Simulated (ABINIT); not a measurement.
# AlPO4 (P6_3mc): G0W0 on several meshes in ABINIT, part 2 of 2

How does the mesh move the gap of AlPO4 (P6_3mc)?

ABINIT 10.8.3; LDA and many-body steps on it, plane waves. Known limits of the many-body steps: not at the basis limit; coarse k mesh.

So far. Step 4 (3×3×2): The gap on the mesh goes from 5.34 eV to 8.33 eV, a correction of +2.99 eV. Step 5 (Empty states on the mesh, 3×3×4 mesh, 133 bands): On this mesh the gap is 5.343 eV.

## Step 7: 3×3×4

This step: G0W0 on LDA, plane waves, norm-conserving pseudopotentials.

Contents of run.abi:

```
acell 3*1.0 Angstrom
rprim 
  5.286038595291 -0.000000000023 0.000000000000
  -2.643019297626 4.577843708919 0.000000000000
  0.000000000000 0.000000000000 8.629421130000
ntypat 3
znucl 13 15 8
natom 12
typat 1 1 2 2 3 3 3 3 3 3 3 3
xred 
  0.333333333333 0.666666666667 0.061953480000
  0.666666666667 0.333333333333 0.561953480000
  0.666666666667 0.333333333333 0.936991050000
  0.333333333333 0.666666666667 0.436991050000
  0.021461586667 0.510730793333 0.495434450000
  0.510730793333 0.021461586667 0.995434450000
  0.978538413333 0.489269206667 0.995434450000
  0.333333333333 0.666666666667 0.261550200000
  0.666666666667 0.333333333333 0.761550200000
  0.489269206667 0.510730793333 0.495434450000
  0.489269206667 0.978538413333 0.495434450000
  0.510730793333 0.489269206667 0.995434450000
pp_dirpath "pseudos"
pseudos "Al.upf, P.upf, O.upf"
ecut 36
ngkpt 3 3 4
nshiftk 1
shiftk 0 0 0
kptopt 1
chksymbreak 0
istwfk *1
occopt 1
irdwfk 1
optdriver 4
nband 121
gwcalctyp 0
ecutsigx 36
symsigma 1
nkptgw 2
kptgw 
  0.0000000000 0.0000000000 0.0000000000
  0.0000000000 0.0000000000 0.5000000000
bdgw 
  31 34
  31 34
ecuteps 2.52
irdscr 1
ppmodel 1
indata_prefix "in"
outdata_prefix "out"
tmpdata_prefix "tmp"
```

On the command line:

```sh
OMP_NUM_THREADS=1 mpirun -n 8 abinit run.abi > log
```

Numbers of over 12 decimals in the logs are rounded to 6 here.

Log:

```text
.Version 10.8.3 of ABINIT. v10.8.2 released Aug 2026.

 Symmetries : space group P6_3 m c (#186); Bravais hP (primitive hexag.)
[... echo of the input left out ...]
== DATASET  1 ==================================================================
-   mpi_nproc: 8, omp_nthreads: 1 (-1 if OMP is not activated)

--- !DatasetInfo
iteration_state: {dtset: 1, }
dimensions: {natom: 12, nkpt: 9, mband: 121, nsppol: 1, nspinor: 1, nspden: 1, mpw: 14624, }
cutoff_energies: {ecut:  36.0, pawecutdg:  -1.0, }
electrons: {nelect:   6.40000000E+01, charge:   0.00000000E+00, occopt:   1.00000000E+00, tsmear:   1.00000000E-02, }

 SIGMA: Calculation of the GW corrections

 Based on a program developped by R.W. Godby, V. Olevano, G. Onida, and L. Reining.
 Incorporated in ABINIT by V. Olevano, G.-M. Rignanese, and M. Torrent.
.Using double precision arithmetic ; gwpc =  8

[... cell and pseudopotentials left out ...]
--------------------------------------------------------------------------------

 ==== K-mesh for the wavefunctions ====
 Number of points in the irreducible wedge :     9
[... list of points left out ...]
 Together with 12 symmetry operations and time-reversal symmetry
 yields    36 points in the full Brillouin Zone.

 ==== Q-mesh for screening function ====
 Number of points in the irreducible wedge :     9
[... list of points left out ...]
 Together with 12 symmetry operations and time-reversal symmetry
 yields    36 points in the full Brillouin Zone.

 vcoul_init : cutoff-mode = AUXILIARY_FUNCTION
 q-points for optical limit:   1
     1)      0.000010    0.000020    0.000030
 setmesh: FFT mesh size selected  =    48x   48x   90
          total number of points  =       207360

 Number of electrons calculated from density =   64.0000; Expected =   64.0000
[...]
number of omega for Sigma on real axis              0
 max omega for Sigma on real axis  [eV]           0.00
 zcut for avoiding poles [eV]                     0.10

 EPSILON^-1 parameters (SCR file):
 dimension of the eps^-1 matrix on file            287
 dimension of the eps^-1 matrix used               287
 number of plane-waves for wavefunctions         14547
 number of bands                                   121
 number of q-points in IBZ                           9
 number of frequencies                               2
 number of real frequencies                          1
 number of imag frequencies                          1

 matrix elements of self-energy operator (all in [eV])

 Perturbative Calculation

--- !SelfEnergy_ee
iteration_state: {dtset: 1, }
kpoint     : [   0.000,    0.000,    0.000, ]
spin       : 1
KS_gap     :    5.343
QP_gap     :    8.285
Delta_QP_KS:    2.942
data: !SigmaeeData |
     Band     E0 <VxcDFT>   SigX SigC(E0)      Z dSigC/dE  Sig(E)    E-E0       E
       31  -1.641 -20.050 -25.746   4.056   0.826  -0.211 -21.404  -1.354  -2.996
       32  -1.636 -20.063 -25.756   4.054   0.826  -0.211 -21.416  -1.353  -2.988
       33   3.708  -8.016  -4.069  -2.177   0.898  -0.114  -6.427   1.589   5.296
[...]
--- !SelfEnergy_ee
iteration_state: {dtset: 1, }
kpoint     : [   0.000,    0.000,    0.500, ]
spin       : 1
KS_gap     :    6.064
QP_gap     :    9.091
Delta_QP_KS:    3.027
data: !SigmaeeData |
     Band     E0 <VxcDFT>   SigX SigC(E0)      Z dSigC/dE  Sig(E)    E-E0       E
[...]
33   4.425  -8.299  -4.292  -2.138   0.895  -0.117  -6.626   1.674   6.099
       34   4.425  -8.299  -4.292  -2.138   0.895  -0.117  -6.626   1.674   6.099

== END DATASET(S) ==============================================================
================================================================================

 -outvars: echo values of variables after computation  --------
           etotal      0.0000000000E+00
            nband         121
             nkpt           9
          spgroup         186
 [... the other variables as echoed above ...]

 Calculation completed.
```

Elapsed: 11 s, on 8 MPI ranks of Arm Neoverse V1, shared host; peak memory 2.8 GiB; 87 s of CPU time.

Numbers from this step:

```
G0W0 gap on the points computed              : 8.284 eV
starting gap on the mesh                     : 5.343 eV
k of the valence top                         : 0, 0, 0
k of the conduction bottom                   : 0, 0, 0
Z at the valence top                         : 0.826
Z at the conduction bottom                   : 0.898
least direct G0W0 gap on the computed points : 8.284 eV
```

Against G0W0 in ABINIT (3×3×2 mesh, 121 bands, screening to 68.6 eV, Godby-Needs plasmon pole), the gap moves by −0.047 eV.

## Step 8: The runs together

Times are wall times on 8 MPI ranks of Arm Neoverse V1, shared host, good to a factor of about two. A run's time includes the screening step that it read.

```tsv
run	mesh	bands	screening cutoff (eV)	DFT gap (eV)	gap on the mesh (eV)	direct (eV)	ε∞ used	time
3×3×2	3×3×2	121	68.6	5.343	8.331	8.331	1.96	81 s
3×3×4	3×3×4	121	68.6	5.343	8.284	8.284	1.96	2.5 min
```

## Step 9: What came out

```
3×3×2        : 8.331 eV
3×3×4        : 8.284 eV
known limits : not at the basis limit; coarse k mesh
```

**Reading.** 3×3×4: −0.047 eV against 3×3×2. Bands and cutoff are finite, so the gap is not at the basis limit. The miss can reach some tenths of an eV and take either sign; the mesh is an error of its own. In the G0W0 runs levels were corrected at 2 k points alone, so a gap called «on the mesh» is the least over those, and an edge elsewhere would be missed. The 3×3×2 mesh is coarse for this cell, which bears on the long-range parts of exchange and screening.

[Paths, hosts, dates, memory and timing lines, banners, echoed tables and standing remarks are left out of the program output.]

[Logs are printed without paths, hosts, clocks, repeated set-up lines and the standing remarks that a program may print on its own settings, such as how far it seeks lower states.]

[Runs of the session that timed out or met a known fault of the program may be left out.]

[Hosts, paths, dates, database ids (printed as entryN), source tags and the programs' standing remarks are cut or masked in the printed files.]

[G0W0 gaps are taken among the corrected bands and points alone; a level outside them can change the order at an edge.]

[Where the unnamed code stands beside ABINIT at settings called matched, ABINIT's density can come from a denser mesh and the files from another edition; pairs whose starting gaps differed by over 0.03 eV were left out, so agreement reads better than it is.]
